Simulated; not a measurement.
Entries from a set of simulations; values are calculated unless marked as measured.

```
Optical response of EuMnSbF
1.0
     4.31203    0.00000    0.00000
     0.00000    4.31203    0.00000
     0.00000    0.00000    9.43557
Eu Sb Mn F
2 2 2 2
Direct
  0.00000 0.50000 0.86046
  0.50000 0.00000 0.13954
  0.50000 0.00000 0.68097
  0.00000 0.50000 0.31903
  0.50000 0.50000 0.50000
  0.00000 0.00000 0.50000
  0.00000 0.00000 0.00000
  0.50000 0.50000 0.00000
# method: DFT, PBE, plane-wave PAW, default files, scalar-relativistic, independent-particle optical response without local fields
# program: unnamed code
# settings: response mesh 6×6×4, line width 0.1 eV, cutoff 420 eV, Fermi-Dirac occupations, smearing width 0.05 eV, collinear spin, starting moments 7 7 0 0 4 4 0 0 μB
# cost: 1 run, 58 min in all on 4 threads of Intel Xeon at 2.50GHz (Skylake/Cascade Lake), shared host (the runs of this entry)
# notes: In doubt: warnings of the run leave room for a lower electronic state, so energies may not be the lowest and differences between runs may mislead. The run is spin-polarised, with a total moment of 5.47 μB a cell (absolute 22.09). The program’s warnings: optics band completion, optics on partly filled bands and other magnetic order. The Fermi-Dirac width of 0.05 eV acts as an electron temperature of 580 K in the carriers’ term. The carriers’ part of the response depends strongly on the k-mesh. Open f shells are treated without a Hubbard term, which puts f bands too near the Fermi level. [rest of the remark cut]
# main peak of the optical conductivity above 1 eV, first axis: 5.30 eV
# Drude plasma energy, first axis: 2.76 eV
```

[Logs are printed without paths, hosts, clocks, repeated set-up lines and the standing remarks that a program may print on its own settings, such as how far it seeks lower states.]

[Hosts, paths, dates, database ids (printed as entryN), source tags and the programs' standing remarks are cut or masked in the printed files.]
